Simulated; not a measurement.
# Collinear magnetic orders of CeAs2Rh2, part 3 of 3

A self-consistent run ends on one state, which hangs on the start. Several orders of CeAs2Rh2 are therefore started and their energies compared.

Plane-wave spin-polarised DFT; first run at PBE with U = 6 eV on Ce f; each input names its own settings.

So far, largest site moment (μB): step 2 (run 1 (ferro ++)) 0.997; step 3 (order 2, typed as antiferro +−) 0.998; step 4 (start 3: antiferro q=(1/2,1/2,0) +−+−) 0.998.

In doubt: a part-filled 4f shell, where there is one, can sit in one of many states (step 8), so energies may not be the lowest and differences between runs may mislead.

## Step 5: Run 4 (antiferro q=(0,0,1/2) +−−+)

Level of this step: PBE with U = 6 eV on Ce f; plane-wave spin-polarised DFT, collinear, default PAW files, self-consistent single point.

To compare like with like, the orbital state of the lowest run so far is carried over.

This order needs a doubled cell of 20 atoms.

This run holds the same structure in another cell (a 8.591 → 4.296 Å, b 6.075 → 4.296 Å, c 9.876 → 19.752 Å, γ 45.0 → 90.0°).

Input file input.yaml:

```yaml
crystal:
  lattice:
    - [4.29569885, 0.0, 0.0]
    - [0.0, 4.29569885, 0.0]
    - [0.0, 0.0, 19.75168956]
  atoms:
    - { symbol: Ce, position: [0.0, 0.5, 0.127067175], spin: 1.0 }
    - { symbol: Ce, position: [0.0, 0.5, 0.627067175], spin: -1.0 }
    - { symbol: Ce, position: [0.5, 0.0, 0.372932825], spin: -1.0 }
    - { symbol: Ce, position: [0.5, 0.0, 0.872932825], spin: 1.0 }
    - { symbol: As, position: [0.0, 0.0, 0.25] }
    - { symbol: As, position: [0.0, 0.0, 0.75] }
    - { symbol: As, position: [0.5, 0.5, 0.25] }
    - { symbol: As, position: [0.5, 0.5, 0.75] }
    - { symbol: As, position: [0.0, 0.5, 0.431619725] }
    - { symbol: As, position: [0.0, 0.5, 0.931619725] }
    - { symbol: As, position: [0.5, 0.0, 0.068380275] }
    - { symbol: As, position: [0.5, 0.0, 0.568380275] }
    - { symbol: Rh, position: [0.0, 0.0, 0.0] }
    - { symbol: Rh, position: [0.0, 0.0, 0.5] }
    - { symbol: Rh, position: [0.5, 0.5, 0.0] }
    - { symbol: Rh, position: [0.5, 0.5, 0.5] }
    - { symbol: Rh, position: [0.0, 0.5, 0.309140755] }
    - { symbol: Rh, position: [0.0, 0.5, 0.809140755] }
    - { symbol: Rh, position: [0.5, 0.0, 0.190859245] }
    - { symbol: Rh, position: [0.5, 0.0, 0.690859245] }
magnetization:
  spin_polarized: true
kpoints:
  mp_grid: { grid: [10, 10, 3] }
hamiltonian:
  xc: pbe
  hubbard:
    occupation_matrices:
      a0_more:
        matrix:
          - [0.0077, 0.0, 0.0, 0.0003, 0.0, 0.0, 0.0]
          - [0.0, 0.6327, 0.0, 0.0, 0.0, 0.4751, 0.0002]
          - [0.0, 0.0, 0.0055, 0.0, 0.0, 0.0, -0.0013]
          - [0.0003, 0.0, 0.0, 0.0093, 0.0, 0.0, 0.0]
          - [0.0, 0.0, 0.0, 0.0, 0.0071, 0.0, 0.0]
          - [0.0, 0.4751, 0.0, 0.0, 0.0, 0.3642, 0.0002]
          - [0.0, 0.0002, -0.0013, 0.0, 0.0, 0.0002, 0.0059]
      a0_less:
        matrix:
          - [0.0072, 0.0, 0.0, 0.0, 0.0, 0.0, 0.0]
          - [0.0, 0.0044, 0.0, 0.0, 0.0, 0.0005, 0.0]
          - [0.0, 0.0, 0.0049, 0.0, 0.0, 0.0, -0.0011]
          - [0.0, 0.0, 0.0, 0.0081, 0.0, 0.0, 0.0]
          - [0.0, 0.0, 0.0, 0.0, 0.0067, 0.0, 0.0]
          - [0.0, 0.0005, 0.0, 0.0, 0.0, 0.0052, 0.0]
          - [0.0, 0.0, -0.0011, 0.0, 0.0, 0.0, 0.0055]
      a1_more:
        matrix:
          - [0.0077, 0.0, 0.0, -0.0003, 0.0, 0.0, 0.0]
          - [0.0, 0.0055, 0.0, 0.0, 0.0, 0.0013, 0.0]
          - [0.0, 0.0, 0.6327, 0.0, 0.0, -0.0002, -0.4751]
          - [-0.0003, 0.0, 0.0, 0.0093, 0.0, 0.0, 0.0]
          - [0.0, 0.0, 0.0, 0.0, 0.0071, 0.0, 0.0]
          - [0.0, 0.0013, -0.0002, 0.0, 0.0, 0.0059, 0.0002]
          - [0.0, 0.0, -0.4751, 0.0, 0.0, 0.0002, 0.3642]
      a1_less:
        matrix:
          - [0.0072, 0.0, 0.0, 0.0, 0.0, 0.0, 0.0]
          - [0.0, 0.0049, 0.0, 0.0, 0.0, 0.0011, 0.0]
          - [0.0, 0.0, 0.0044, 0.0, 0.0, 0.0, -0.0005]
          - [0.0, 0.0, 0.0, 0.0081, 0.0, 0.0, 0.0]
          - [0.0, 0.0, 0.0, 0.0, 0.0067, 0.0, 0.0]
          - [0.0, 0.0011, 0.0, 0.0, 0.0, 0.0055, 0.0]
          - [0.0, 0.0, -0.0005, 0.0, 0.0, 0.0, 0.0052]
    sites:
      - { site: 0, l: f, u_eff: 6.0, starting_ns: [{ spin: up, occupation_matrix: a0_more }, { spin: down, occupation_matrix: a0_less }] }
      - { site: 1, l: f, u_eff: 6.0, starting_ns: [{ spin: up, occupation_matrix: a0_less }, { spin: down, occupation_matrix: a0_more }] }
      - { site: 2, l: f, u_eff: 6.0, starting_ns: [{ spin: up, occupation_matrix: a1_less }, { spin: down, occupation_matrix: a1_more }] }
      - { site: 3, l: f, u_eff: 6.0, starting_ns: [{ spin: up, occupation_matrix: a1_more }, { spin: down, occupation_matrix: a1_less }] }
scf:
  occupations: { method: fermi_dirac, width: 0.05 }
  lower_state_search: "off"
checkpoint:
  write: ground.run
  compress: false
  write_wavefunctions: false
  write_every: 100000
```

The run is started by

```bash
$ dft run input.yaml --threads 8 --pin off --max-ram 15360MiB --backend cpu --events-out ev --progress --plain --runs-dir out
```

Numbers of over 12 decimals in the logs are rounded to 6 here.

Output:

```text
[...]
SCF iter  19: F=—  HF=-116389.800496 eV  |F-HF|=—  |Δ(HF+E_count)|=   4.64e-8  Δρ=3.02e-6 (↑3.02e-6 ↓2.65e-6)  dr2=2.70e-7  dr2_m=2.36e-9  M=-0.000 μB ∫|m|=4.406 μB  β_m=0.89  ethr=8.06e-11  ⟨swp⟩=2.3  Hψ=31775  notcnv=0
SCF iter  20: F=—  HF=-116389.800496 eV  |F-HF|=—  |Δ(HF+E_count)|=   6.90e-8  Δρ=2.65e-6 (↑1.88e-6 ↓2.65e-6)  dr2=2.36e-7  dr2_m=2.45e-9  M=-0.000 μB ∫|m|=4.406 μB  β_m=0.76  ethr=3.29e-11  ⟨swp⟩=4.3  Hψ=61621  notcnv=0
Error: SIGTERM received: cancelled by the caller after 20 completed SCF iterations
```

Wall time 4.7 min (8 threads of Arm Neoverse V2, shared host); peak memory 7.7 GiB.

Residual by cycle:

cycle, log10 residual and a bar from the least value:
```
        1        1.9 ##############################
        3        0.4 #########################
        4        0.3 ########################
        6       -1.1 ####################
        8       -2.0 ################
       10       -2.6 ##############
       11       -3.7 ##########
       13       -5.0 ######
       15       -6.4 #
       17       -6.6 
       18       -6.1 ##
       20       -6.6
```

The run was cut off at its time limit.

After 20 cycles the residual stands at 2.4e-7.

The program's message: “Error: SIGTERM received: cancelled by the caller after 20 completed SCF iterations”

## Step 6: Order 5, typed as antiferro q=(0,0,1/2) +−+−

The shells start from the occupation matrices of the lowest run so far, in the hope that the orders share one orbital state.

This order needs a doubled cell of 20 atoms.

This run holds the same structure in another cell (a 8.591 → 4.296 Å, b 6.075 → 4.296 Å, c 9.876 → 19.752 Å, γ 45.0 → 90.0°).

input.yaml: that of step 5 with these lines changed.

```diff
@@ -8,4 +8,4 @@
     - { symbol: Ce, position: [0.0, 0.5, 0.627067175], spin: -1.0 }
-    - { symbol: Ce, position: [0.5, 0.0, 0.372932825], spin: -1.0 }
-    - { symbol: Ce, position: [0.5, 0.0, 0.872932825], spin: 1.0 }
+    - { symbol: Ce, position: [0.5, 0.0, 0.372932825], spin: 1.0 }
+    - { symbol: Ce, position: [0.5, 0.0, 0.872932825], spin: -1.0 }
     - { symbol: As, position: [0.0, 0.0, 0.25] }
@@ -73,4 +73,4 @@
       - { site: 1, l: f, u_eff: 6.0, starting_ns: [{ spin: up, occupation_matrix: a0_less }, { spin: down, occupation_matrix: a0_more }] }
-      - { site: 2, l: f, u_eff: 6.0, starting_ns: [{ spin: up, occupation_matrix: a1_less }, { spin: down, occupation_matrix: a1_more }] }
-      - { site: 3, l: f, u_eff: 6.0, starting_ns: [{ spin: up, occupation_matrix: a1_more }, { spin: down, occupation_matrix: a1_less }] }
+      - { site: 2, l: f, u_eff: 6.0, starting_ns: [{ spin: up, occupation_matrix: a1_more }, { spin: down, occupation_matrix: a1_less }] }
+      - { site: 3, l: f, u_eff: 6.0, starting_ns: [{ spin: up, occupation_matrix: a1_less }, { spin: down, occupation_matrix: a1_more }] }
 scf:
```

Output:

```text
[...]
SCF iter  16: F=—  HF=-116389.800064 eV  |F-HF|=—  |Δ(HF+E_count)|=   2.40e-7  Δρ=3.46e-6 (↑3.45e-6 ↓3.46e-6)  dr2=3.18e-7  dr2_m=5.02e-9  M=-0.000 μB ∫|m|=4.381 μB  β_m=0.96  ethr=2.39e-11  ⟨swp⟩=5.0  Hψ=71731  notcnv=0
SCF iter  17: F=—  HF=-116389.800064 eV  |F-HF|=—  |Δ(HF+E_count)|=   3.46e-7  Δρ=4.54e-6 (↑4.54e-6 ↓4.54e-6)  dr2=7.91e-7  dr2_m=1.20e-9  M=0.000 μB ∫|m|=4.381 μB  β_m=0.89  ethr=2.39e-11  ⟨swp⟩=2.0  Hψ=38340  notcnv=0
SCF iter  18: F=—  HF=-116389.800064 eV  |F-HF|=—  |Δ(HF+E_count)|=   2.98e-8  Δρ=2.32e-6 (↑2.32e-6 ↓2.32e-6)  dr2=1.95e-7  dr2_m=3.53e-10  M=0.000 μB ∫|m|=4.381 μB  β_m=0.94  ethr=2.39e-11  ⟨swp⟩=2.0  Hψ=31272  notcnv=0
```

It took 4.9 min on 8 threads; peak memory 7.8 GiB.

Residual by cycle:

cycle, log10 residual and a bar from the least value:
```
        1        1.9 ##############################
        3        0.4 #########################
        4        0.3 #########################
        6       -1.1 ####################
        7       -1.7 ##################
        9       -3.2 #############
       10       -3.9 ###########
       12       -4.9 ########
       13       -5.7 #####
       15       -7.1 
       16       -6.5 ##
       18       -6.7 #
```

The run was cut off at its time limit.

After 18 cycles the residual stands at 2.0e-7.

## Step 7: Run 6 (antiferro +−)

An open shell under U can end in several orbital states, so this order is run again from the occupation matrices of the lowest run so far.

Input file input.yaml:

```yaml
crystal:
  lattice:
    - [4.29569885, 0.0, 0.0]
    - [0.0, 4.29569885, 0.0]
    - [0.0, 0.0, 9.87584478]
  atoms:
    - { symbol: Ce, position: [0.0, 0.5, 0.25413435], spin: 1.0 }
    - { symbol: Ce, position: [0.5, 0.0, 0.74586565], spin: -1.0 }
    - { symbol: As, position: [0.0, 0.0, 0.5] }
    - { symbol: As, position: [0.5, 0.5, 0.5] }
    - { symbol: As, position: [0.0, 0.5, 0.86323945] }
    - { symbol: As, position: [0.5, 0.0, 0.13676055] }
    - { symbol: Rh, position: [0.0, 0.0, 0.0] }
    - { symbol: Rh, position: [0.5, 0.5, 0.0] }
    - { symbol: Rh, position: [0.0, 0.5, 0.61828151] }
    - { symbol: Rh, position: [0.5, 0.0, 0.38171849] }
magnetization:
  spin_polarized: true
kpoints:
  mp_grid: { grid: [10, 10, 6] }
hamiltonian:
  xc: pbe
  hubbard:
    occupation_matrices:
      a0_more:
        matrix:
          - [0.0077, 0.0, 0.0, 0.0003, 0.0, 0.0, 0.0]
          - [0.0, 0.6327, 0.0, 0.0, 0.0, 0.4751, 0.0002]
          - [0.0, 0.0, 0.0055, 0.0, 0.0, 0.0, -0.0013]
          - [0.0003, 0.0, 0.0, 0.0093, 0.0, 0.0, 0.0]
          - [0.0, 0.0, 0.0, 0.0, 0.0071, 0.0, 0.0]
          - [0.0, 0.4751, 0.0, 0.0, 0.0, 0.3642, 0.0002]
          - [0.0, 0.0002, -0.0013, 0.0, 0.0, 0.0002, 0.0059]
      a0_less:
        matrix:
          - [0.0072, 0.0, 0.0, 0.0, 0.0, 0.0, 0.0]
          - [0.0, 0.0044, 0.0, 0.0, 0.0, 0.0005, 0.0]
          - [0.0, 0.0, 0.0049, 0.0, 0.0, 0.0, -0.0011]
          - [0.0, 0.0, 0.0, 0.0081, 0.0, 0.0, 0.0]
          - [0.0, 0.0, 0.0, 0.0, 0.0067, 0.0, 0.0]
          - [0.0, 0.0005, 0.0, 0.0, 0.0, 0.0052, 0.0]
          - [0.0, 0.0, -0.0011, 0.0, 0.0, 0.0, 0.0055]
      a1_more:
        matrix:
          - [0.0077, 0.0, 0.0, -0.0003, 0.0, 0.0, 0.0]
          - [0.0, 0.0055, 0.0, 0.0, 0.0, 0.0013, 0.0]
          - [0.0, 0.0, 0.6327, 0.0, 0.0, -0.0002, -0.4751]
          - [-0.0003, 0.0, 0.0, 0.0093, 0.0, 0.0, 0.0]
          - [0.0, 0.0, 0.0, 0.0, 0.0071, 0.0, 0.0]
          - [0.0, 0.0013, -0.0002, 0.0, 0.0, 0.0059, 0.0002]
          - [0.0, 0.0, -0.4751, 0.0, 0.0, 0.0002, 0.3642]
      a1_less:
        matrix:
          - [0.0072, 0.0, 0.0, 0.0, 0.0, 0.0, 0.0]
          - [0.0, 0.0049, 0.0, 0.0, 0.0, 0.0011, 0.0]
          - [0.0, 0.0, 0.0044, 0.0, 0.0, 0.0, -0.0005]
          - [0.0, 0.0, 0.0, 0.0081, 0.0, 0.0, 0.0]
          - [0.0, 0.0, 0.0, 0.0, 0.0067, 0.0, 0.0]
          - [0.0, 0.0011, 0.0, 0.0, 0.0, 0.0055, 0.0]
          - [0.0, 0.0, -0.0005, 0.0, 0.0, 0.0, 0.0052]
    sites:
      - { site: 0, l: f, u_eff: 6.0, starting_ns: [{ spin: up, occupation_matrix: a0_more }, { spin: down, occupation_matrix: a0_less }] }
      - { site: 1, l: f, u_eff: 6.0, starting_ns: [{ spin: up, occupation_matrix: a1_less }, { spin: down, occupation_matrix: a1_more }] }
scf:
  occupations: { method: fermi_dirac, width: 0.05 }
  lower_state_search: "off"
checkpoint:
  write: ground.run
  compress: false
  write_wavefunctions: false
  write_every: 100000
```

Output:

```text
[...]
preconditioner: auto → Kerker (q_TF=auto, 2.647 Å⁻¹)  [metal: Δε(μ)=0.004 eV  Ē_g=9.029 eV  σ=0.050 eV  W_gap=0.02  n_scr=56 (ndim 8)  ℏωp=24.0 eV  f_vac=0.001  D(μ)=6.58/eV (n_scr^D=56)]
spin=Collinear: Kerker preconditioning applied to the charge; magnetization (m = ρ↑ − ρ↓) channel mixes plain (no charge-response kernel on spin).
[key lines of the parts left out:]
SCF converged after 16 iterations
Magnetization: -0.0000 μB (76.0000 up, 76.0000 down)
Free energy (F): -58194.900304 eV
Fermi energy:    16.888486 eV
```

Run time: 4.1 min. Hardware: 8 threads; peak memory 5.7 GiB.

The run was cut off at the time limit after its SCF loop had closed; no result of it is taken.

## Step 8: Run 7 (ferro ++)

The density is converged from the given moments; the state reached depends on that start.

The same order again, its shells started from the orbital state of the lowest run.

input.yaml: that of step 7 with these lines changed.

```diff
@@ -7,3 +7,3 @@
     - { symbol: Ce, position: [0.0, 0.5, 0.25413435], spin: 1.0 }
-    - { symbol: Ce, position: [0.5, 0.0, 0.74586565], spin: -1.0 }
+    - { symbol: Ce, position: [0.5, 0.0, 0.74586565], spin: 1.0 }
     - { symbol: As, position: [0.0, 0.0, 0.5] }
@@ -62,3 +62,3 @@
       - { site: 0, l: f, u_eff: 6.0, starting_ns: [{ spin: up, occupation_matrix: a0_more }, { spin: down, occupation_matrix: a0_less }] }
-      - { site: 1, l: f, u_eff: 6.0, starting_ns: [{ spin: up, occupation_matrix: a1_less }, { spin: down, occupation_matrix: a1_more }] }
+      - { site: 1, l: f, u_eff: 6.0, starting_ns: [{ spin: up, occupation_matrix: a1_more }, { spin: down, occupation_matrix: a1_less }] }
 scf:
```

Output:

```text
[...]
Crystal: 10 atoms, lattice volume = 182.239 Å³
Basis set: ecut = 420 eV, 3497 PW (Γ)
Bands: 93, of which v1, the nominal top of the filled ones, is band 76 counted from 1 (75 counted from 0)
Symmetry: 4 space group operations
k-points: 124 of 600 (time reversal used)
[...]
Starting moments: Σ|m| = 2 μB on 2 of 10 sites
[...]
k-point 1 ↑: bands = [... 72 lower, 16.0832, 16.0832, 16.4059, 16.5947, 17.2864, 18.1309, 18.1514, 18.3677, ... 15 higher]
  k-point 2 ↑: bands = [... 72 lower, 15.9627, 15.9871, 16.2458, 16.5947, 17.3522, 17.7442, 18.0823, 18.6945, ... 15 higher]
  k-point 123 ↓: bands = [... 72 lower, 15.3381, 15.3381, 15.5159, 15.5557, 16.9898, 16.9969, 19.8278, 19.8279, ... 15 higher]
Occupation matrices written to <dir>
[key lines of the parts left out:]
SCF converged after 18 iterations (16 of them on 93 bands)
Magnetization: 2.0447 μB (77.0223 up, 74.9777 down)
Free energy (F): -58194.900093 eV
Fermi energy:    16.888661 eV
```

Run time: 2.6 min. Hardware: 8 threads; peak memory 3.7 GiB.

The run ends ferromagnetic, with moments up to 0.997 μB.

It ends on the same state as the earlier run of this order.

## Step 9: Ranking

Lowest of the starts tried; no proof of the ground state. Ranking, by row:

```
                 typed order        final state  order kept  energy over the lowest (meV an atom)  energy (meV a magnetic atom)  largest moment (μB)  net moment (μB a cell)  atoms
antiferro q=(1/2,1/2,0) +-+-  antiferromagnetic         yes                                     0                             0                0.998                       0     20
                antiferro +-  antiferromagnetic         yes                                 0.006                          0.03                0.998                       0     10
                    ferro ++      ferromagnetic         yes                                 0.027                         0.136                0.997                   2.045     10
```

## Step 10: Results

* lowest state found: antiferromagnetic (typed antiferro q=(1/2,1/2,0) +−+−)
* largest site moment in that state: 0.998 μB
* net moment a cell in that state: 0 μB
* next state: antiferromagnetic, 0.0304 meV a magnetic atom higher

What this shows: Of the runs that finished, the antiferromagnetic state from the start «antiferro q=(1/2,1/2,0) +−+−» lies lowest, with moments up to 0.998 μB, 0.030 meV a magnetic atom below the next, another antiferromagnetic state. The two lowest states lie so close that the mesh, the functional or spin–orbit coupling could swap them. The moments on Ce change by no more than 1 % between the orders, so they keep their size. Not in the ranking, since the run did not finish: «antiferro q=(0,0,1/2) +−−+» and «antiferro q=(0,0,1/2) +−+−». These are free energies at a smearing of 0.05 eV; extrapolated to zero width the step to the next state is 0.0101 meV a magnetic atom.

Caveats: Only free energies at a smearing of 0.05 eV are compared; with states at the Fermi level the differences shift at zero width. Only 3 distinct end states were reached, which is no proof of the ground state: further patterns and wavevectors are not in the ranking. The cell is a computed entry of a database, at its computed volume; whether it is the phase that this substance takes at low temperature was not checked, so the results belong to this structure alone. The program's own search for lower states was off in the run that this rests on. Compounds of Ce, Sm and Yb can be of mixed valence; a U then imposes a local moment that the real crystal need not have. Open f shells have many stationary orbital fillings and no spin–orbit coupling acts here, so the state need not be the lowest and spin-only moments miss the orbital part.

[Logs and program files are shortened in this print: banners, set-up blocks, solver, clock and traceback lines can be left out without a mark of their own.]

[Logs are printed without paths, hosts, clocks, repeated set-up lines and the standing remarks that a program may print on its own settings, such as how far it seeks lower states.]

[Hosts, paths, dates, database ids (printed as entryN), source tags and the programs' standing remarks are cut or masked in the printed files.]

[Where a cell is said to come from a database of computed structures, the database is the Materials Project.]
